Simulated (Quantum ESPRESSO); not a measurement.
**Magnetic state of VAu4 from several starts**

Wanted: the moments of VAu4 and the energy of each order that was tried.

Method: PBE; plane waves with GBRV 1.5 PBE potentials, no spin-orbit coupling, in Quantum ESPRESSO 7.5.

**1. The starting structure**

The structure is tetragonal, space group I4/m (No. 87). Conventional cell: a = 6.491 Å, b = 6.491 Å, c = 4.030 Å, α = 90.00°, β = 90.00°, γ = 90.00°. Nearest to V lie 12 Au at 2.86 to 2.90 Å. Au has 9 Au at 2.83 to 2.98 Å and 3 V at 2.86 to 2.90 Å nearest. Farther neighbours are not listed.

The cell comes from Materials Project 2023-11-01, a database of computed structures, and need not be the stable phase.

**2. Start 1: ferro +**

The signs are those of the starting moments on the seeded atoms, the atoms that are given a moment.

The input, pw.in:

```
&CONTROL
  calculation = 'scf'
  prefix = 'pwscf'
  outdir = './tmp'
  pseudo_dir = './pseudo'
  disk_io = 'nowf'
/
&SYSTEM
  ibrav = 0
  celldm(1) = 8
  nat = 5
  ntyp = 2
  ecutwfc = 40
  ecutrho = 280
  nbnd = 39
  occupations = 'smearing'
  smearing = 'fd'
  degauss = 0.00367493
  nspin = 2
  starting_magnetization(1) = 0.1154
  starting_magnetization(2) = 0
/
&ELECTRONS
  conv_thr = 1d-08
  electron_maxstep = 150
  mixing_beta = 0.3
/
ATOMIC_SPECIES
V      50.9415 v_pbe_v1.4.uspp.F.UPF
Au    196.9666 au_pbe_v1.uspp.F.UPF
CELL_PARAMETERS alat
  -0.7666442138452    0.7666442138452    0.4759813864059
   0.7666442138452   -0.7666442138452    0.4759813864059
   0.7666442138452    0.7666442138452   -0.4759813864059
ATOMIC_POSITIONS crystal
V       0.0000000000    0.0000000000    0.0000000000
Au      0.6034164200    0.2047435500    0.8081599700
Au      0.3965835800    0.7952564500    0.1918400300
Au      0.2047435500    0.3965835800    0.6013271300
Au      0.7952564500    0.6034164200    0.3986728700
K_POINTS automatic
10 10 10 0 0 0
```

Command:

```
$ OMP_NUM_THREADS=1 mpirun -n 4 pw.x -nk 4 -in pw.in > pw.out
```

Log:

```text
Program PWSCF v.7.5 starts

     Message from routine setup:
     using ibrav=0 with symmetry is DISCOURAGED, use correct ibrav instead

     K-points division:     npool     =       4
     Subspace diagonalization in iterative solution of the eigenvalue problem:

     G-vector sticks info
     --------------------
     sticks:   dense  smooth     PW     G-vecs:    dense   smooth      PW
     Sum        1479     841    285                45353    19571    3949

     Using Slab Decomposition

     bravais-lattice index     =            0
     lattice parameter (alat)  =       8.0000  a.u.
     unit-cell volume          =     572.9380 (a.u.)^3
     number of atoms/cell      =            5
     number of atomic types    =            2
     number of electrons       =        57.00
     number of Kohn-Sham states=           39
     kinetic-energy cutoff     =      40.0000  Ry
     charge density cutoff     =     280.0000  Ry
     scf convergence threshold =      1.0E-08
     mixing beta               =       0.3000
     number of iterations used =            8  plain     mixing
     Exchange-correlation= SLA  PW   PBE  PBE
                           (   1   4   3   4   0   0   0)

     celldm(1)=   8.000000  celldm(2)=   0.000000  celldm(3)=   0.000000
     celldm(4)=   0.000000  celldm(5)=   0.000000  celldm(6)=   0.000000

     crystal axes: (cart. coord. in units of alat)
               a(1) = (  -0.766644   0.766644   0.475981 )
               a(2) = (   0.766644  -0.766644   0.475981 )
               a(3) = (   0.766644   0.766644  -0.475981 )

     reciprocal axes: (cart. coord. in units 2 pi/alat)
               b(1) = ( -0.000000  0.652193  1.050461 )
               b(2) = (  0.652193 -0.000000  1.050461 )
               b(3) = (  0.652193  0.652193  0.000000 )

     PseudoPot. # 1 for V  read from file:
     v_pbe_v1.4.uspp.F.UPF
     Pseudo is Ultrasoft + core correction, Zval = 13.0
     Generated by new atomic code, or converted to UPF format
     Using radial grid of  853 points,  6 beta functions with:
                l(1) =   0
                l(2) =   0
                l(3) =   1
                l(4) =   1
                l(5) =   2
                l(6) =   2
     Q(r) pseudized with  8 coefficients,  rinner =    1.100   1.100   1.100
                                                       1.100   1.100

     PseudoPot. # 2 for Au read from file:
     au_pbe_v1.uspp.F.UPF
     Pseudo is Ultrasoft + core correction, Zval = 11.0
     Generated by new atomic code, or converted to UPF format
     Using radial grid of  985 points,  7 beta functions with:
                l(1) =   0
                l(2) =   0
                l(3) =   1
                l(4) =   1
                l(5) =   2
                l(6) =   2
                l(7) =   3
     Q(r) pseudized with  6 coefficients,  rinner =    1.900   1.900   1.900
                                                       1.900   1.900   1.900
                                                       1.900

     atomic species   valence    mass     pseudopotential
     V                13.00    50.94150     V ( 1.00)
     Au               11.00   196.96660     Au( 1.00)

     Starting magnetic structure
     atomic species   magnetization
     V               0.115
     Au              0.000

      8 Sym. Ops., with inversion, found

   Cartesian axes

     site n.     atom                  positions (alat units)
         1        V      tau(   1) = (   0.0000000   0.0000000   0.0000000  )
         2        Au     tau(   2) = (   0.3139309   0.9252114  -0.0000000  )
         3        Au     tau(   3) = (   0.4527133  -0.1585672   0.4759814  )
         4        Au     tau(   4) = (   0.6080770   0.3139309  -0.0000000  )
         5        Au     tau(   5) = (   0.1585672   0.4527133   0.4759814  )

     number of k points=   144  Fermi-Dirac smearing, width (Ry)=  0.0037

     Number of k-points >= 100: set verbosity='high' to print them.

     Dense  grid:    45353 G-vectors     FFT dimensions: (  54,  54,  54)

     Smooth grid:    19571 G-vectors     FFT dimensions: (  40,  40,  40)

     Generating pointlists ...
     new r_m :   0.2788 (alat units)  2.2300 (a.u.) for type    1
     new r_m :   0.2761 (alat units)  2.2085 (a.u.) for type    2

     Initial potential from superposition of free atoms

     starting charge      56.9983, renormalised to      57.0000

     negative rho (up, down):  4.513E-04 3.572E-04
     Starting wfcs are   46 randomized atomic wfcs

     Self-consistent Calculation

     iteration #  1     ecut=    40.00 Ry     beta= 0.30
     Davidson diagonalization with overlap
     ethr =  1.00E-02,  avg # of iterations =  3.9

     negative rho (up, down):  2.032E-04 4.061E-04

     total energy              =    -603.93586438 Ry
     estimated scf accuracy    <       2.88120942 Ry

     total magnetization       =     2.18 Bohr mag/cell
     absolute magnetization    =     2.29 Bohr mag/cell

     iteration #  2     ecut=    40.00 Ry     beta= 0.30
     Davidson diagonalization with overlap
     ethr =  5.05E-03,  avg # of iterations =  2.1

     negative rho (up, down):  2.917E-04 4.697E-04

     total energy              =    -604.78900511 Ry
     estimated scf accuracy    <       5.57488888 Ry

     total magnetization       =     0.13 Bohr mag/cell
     absolute magnetization    =     0.17 Bohr mag/cell

     iteration #  3     ecut=    40.00 Ry     beta= 0.30
     Davidson diagonalization with overlap
     ethr =  5.05E-03,  avg # of iterations =  1.6

     negative rho (up, down):  2.944E-04 8.361E-04

     total energy              =    -604.85852631 Ry
     estimated scf accuracy    <       0.50595171 Ry

     total magnetization       =     1.27 Bohr mag/cell
     absolute magnetization    =     1.32 Bohr mag/cell

     [... further iterations left out ...]

     iteration # 16     ecut=    40.00 Ry     beta= 0.30
     Davidson diagonalization with overlap
     ethr =  5.74E-10,  avg # of iterations =  1.9

     negative rho (up, down):  2.562E-05 1.430E-03

     total energy              =    -605.03094287 Ry
     estimated scf accuracy    <       0.00000005 Ry

     total magnetization       =     1.99 Bohr mag/cell
     absolute magnetization    =     2.24 Bohr mag/cell

     iteration # 17     ecut=    40.00 Ry     beta= 0.30
     Davidson diagonalization with overlap
     ethr =  9.16E-11,  avg # of iterations =  2.1

     negative rho (up, down):  2.568E-05 1.430E-03

     total energy              =    -605.03094296 Ry
     estimated scf accuracy    <       0.00000002 Ry

     total magnetization       =     1.99 Bohr mag/cell
     absolute magnetization    =     2.24 Bohr mag/cell

     iteration # 18     ecut=    40.00 Ry     beta= 0.30
     Davidson diagonalization with overlap
     ethr =  2.93E-11,  avg # of iterations =  2.0

     negative rho (up, down):  2.568E-05 1.430E-03

     total energy              =    -605.03094297 Ry
     estimated scf accuracy    <       0.00000002 Ry

     total magnetization       =     1.99 Bohr mag/cell
     absolute magnetization    =     2.24 Bohr mag/cell

     iteration # 19     ecut=    40.00 Ry     beta= 0.30
     Davidson diagonalization with overlap
     ethr =  2.93E-11,  avg # of iterations =  2.0

     negative rho (up, down):  2.569E-05 1.430E-03

     Magnetic moment per site  (integrated on atomic sphere of radius R)
     atom   1 (R=0.279)  charge= 11.4942  magn=  1.8943
     atom   2 (R=0.276)  charge=  9.2540  magn= -0.0031
     atom   3 (R=0.276)  charge=  9.2540  magn= -0.0031
     atom   4 (R=0.276)  charge=  9.2540  magn= -0.0031
     atom   5 (R=0.276)  charge=  9.2540  magn= -0.0031

     End of self-consistent calculation

     Number of k-points >= 100: set verbosity='high' to print the bands.

     the Fermi energy is    15.3810 ev

!    total energy              =    -605.03094297 Ry
     estimated scf accuracy    <          6.2E-10 Ry
     smearing contrib. (-TS)   =      -0.00277500 Ry
     internal energy E=F+TS    =    -605.02816797 Ry

     The total energy is F=E-TS. E is the sum of the following terms:
     one-electron contribution =     -18.11027238 Ry
     hartree contribution      =      68.64757525 Ry
     xc contribution           =    -268.60890876 Ry
     ewald contribution        =    -386.95656208 Ry

     total magnetization       =     1.99 Bohr mag/cell
     absolute magnetization    =     2.24 Bohr mag/cell

     convergence has been achieved in  19 iterations

=------------------------------------------------------------------------------=
   JOB DONE.
=------------------------------------------------------------------------------=
```

Elapsed: 3.9 min, on 4 MPI ranks of Arm Neoverse V2, shared host; peak memory 0.91 GiB.

Spin moment in the atom's sphere by atom:

| atom | spin moment in the atom's sphere (μB) |
| --- | --- |
| V1 | 1.89 |
| Au2 | 0.00 |
| Au3 | 0.00 |
| Au4 | 0.00 |
| Au5 | 0.00 |

Numbers from this step:

- smearing term TS: 0.03776 eV
- magnetization: 1.993 μB
- absolute magnetization: 2.24 μB
- final state: ferromagnetic

Spin density in the ab plane of the conventional cell at fractional z = 0.000, with atoms of V and Au within 0.2 Å of it.

Values in e/Å³, 10 rows by 16 columns, each cell a mean:
```
1.2 0.4 0.1 0.0 0.0 0.0 0.0 0.0 0.0 0.0 0.0 0.0 0.0 0.1 0.3 0.9
0.1 0.1 0.0 0.0 0.0 0.0 0.0 0.0 0.0 0.0 0.0 0.0 0.0 0.0 0.0 0.1
0.0 0.0 0.0 0.0 0.0 0.0 0.0 0.0 0.0 0.0 0.0 0.0 0.0 0.0 0.0 0.0
0.0 0.0 0.0 0.0 0.0 0.0 0.0 0.0 0.0 0.0 0.0 0.0 0.0 0.0 0.0 0.0
0.0 0.0 0.0 0.0 0.0 0.0 0.0 0.0 0.0 0.0 0.0 0.0 0.0 0.0 0.0 0.0
0.0 0.0 0.0 0.0 0.0 0.0 0.0 0.0 0.0 0.0 0.0 0.0 0.0 0.0 0.0 0.0
0.0 0.0 0.0 0.0 0.0 0.0 0.0 0.0 0.0 0.0 0.0 0.0 0.0 0.0 0.0 0.0
0.0 0.0 0.0 0.0 0.0 0.0 0.0 0.0 0.0 0.0 0.0 0.0 0.0 0.0 0.0 0.0
0.2 0.1 0.0 0.0 0.0 0.0 0.0 0.0 0.0 0.0 0.0 0.0 0.0 0.0 0.1 0.2
1.5 0.7 0.2 0.0 0.0 0.0 0.0 0.0 0.0 0.0 0.0 0.0 0.0 0.1 0.4 1.2
```
Columns run along a (6.5 Å), rows up along b (6.5 Å), edges of the conventional cell, whose origin can differ from the input's. Atoms in or near the plane, at fractional coordinates: V at (0.00, 0.00), Au at (0.20, 0.40), Au at (0.80, 0.60), Au at (0.40, 0.80), Au at (0.60, 0.20).

Valence density in the ab plane of the conventional cell at fractional z = 0.000, with atoms of V and Au within 0.2 Å of it. It is the smooth field of the valence electrons, not physical close to the nuclei.

Values in units of 1e0 e/Å³, 10 rows by 16 columns, each cell a mean:
```
7.2 3.1 0.4 0.2 0.4 0.8 1.1 0.8 0.4 0.2 0.1 0.1 0.1 0.2 1.4 6.1
0.4 0.2 0.2 0.3 1.2 2.7 3.8 3.0 1.2 0.3 0.2 0.2 0.2 0.2 0.2 0.4
0.1 0.1 0.1 0.3 1.0 2.5 3.4 2.7 1.1 0.4 0.3 0.7 1.2 1.1 0.6 0.3
0.2 0.1 0.2 0.2 0.3 0.6 0.8 0.6 0.3 0.3 0.7 2.2 3.8 3.6 1.9 0.6
0.2 0.4 0.8 1.1 0.8 0.4 0.2 0.2 0.1 0.2 0.6 1.8 3.0 2.9 1.5 0.5
0.3 1.2 2.9 3.9 2.8 1.2 0.3 0.2 0.2 0.2 0.3 0.4 0.6 0.6 0.3 0.2
0.3 1.1 2.6 3.4 2.5 1.0 0.3 0.3 0.8 1.2 1.1 0.6 0.3 0.2 0.1 0.1
0.2 0.3 0.6 0.8 0.5 0.3 0.3 0.7 2.4 3.8 3.5 1.9 0.5 0.2 0.1 0.1
1.0 0.4 0.2 0.2 0.1 0.1 0.2 0.6 1.9 3.0 2.8 1.5 0.5 0.2 0.3 0.7
7.6 4.5 0.5 0.2 0.1 0.1 0.2 0.2 0.4 0.6 0.5 0.3 0.2 0.3 2.0 8.0
```
Columns run along a (6.5 Å), rows up along b (6.5 Å), edges of the conventional cell, whose origin can differ from the input's. Atoms in or near the plane, at fractional coordinates: V at (0.00, 0.00), Au at (0.20, 0.40), Au at (0.80, 0.60), Au at (0.40, 0.80), Au at (0.60, 0.20).

[end of part 1 of 3]

[Logs and program files are shortened in this print: banners, set-up blocks, solver, clock and traceback lines can be left out without a mark of their own.]

[Logs are printed without paths, hosts, clocks, repeated set-up lines and the standing remarks that a program may print on its own settings, such as how far it seeks lower states.]

[Hosts, paths, dates, database ids (printed as entryN), source tags and the programs' standing remarks are cut or masked in the printed files.]

[Where a cell is said to come from a database of computed structures, the database is the Materials Project.]
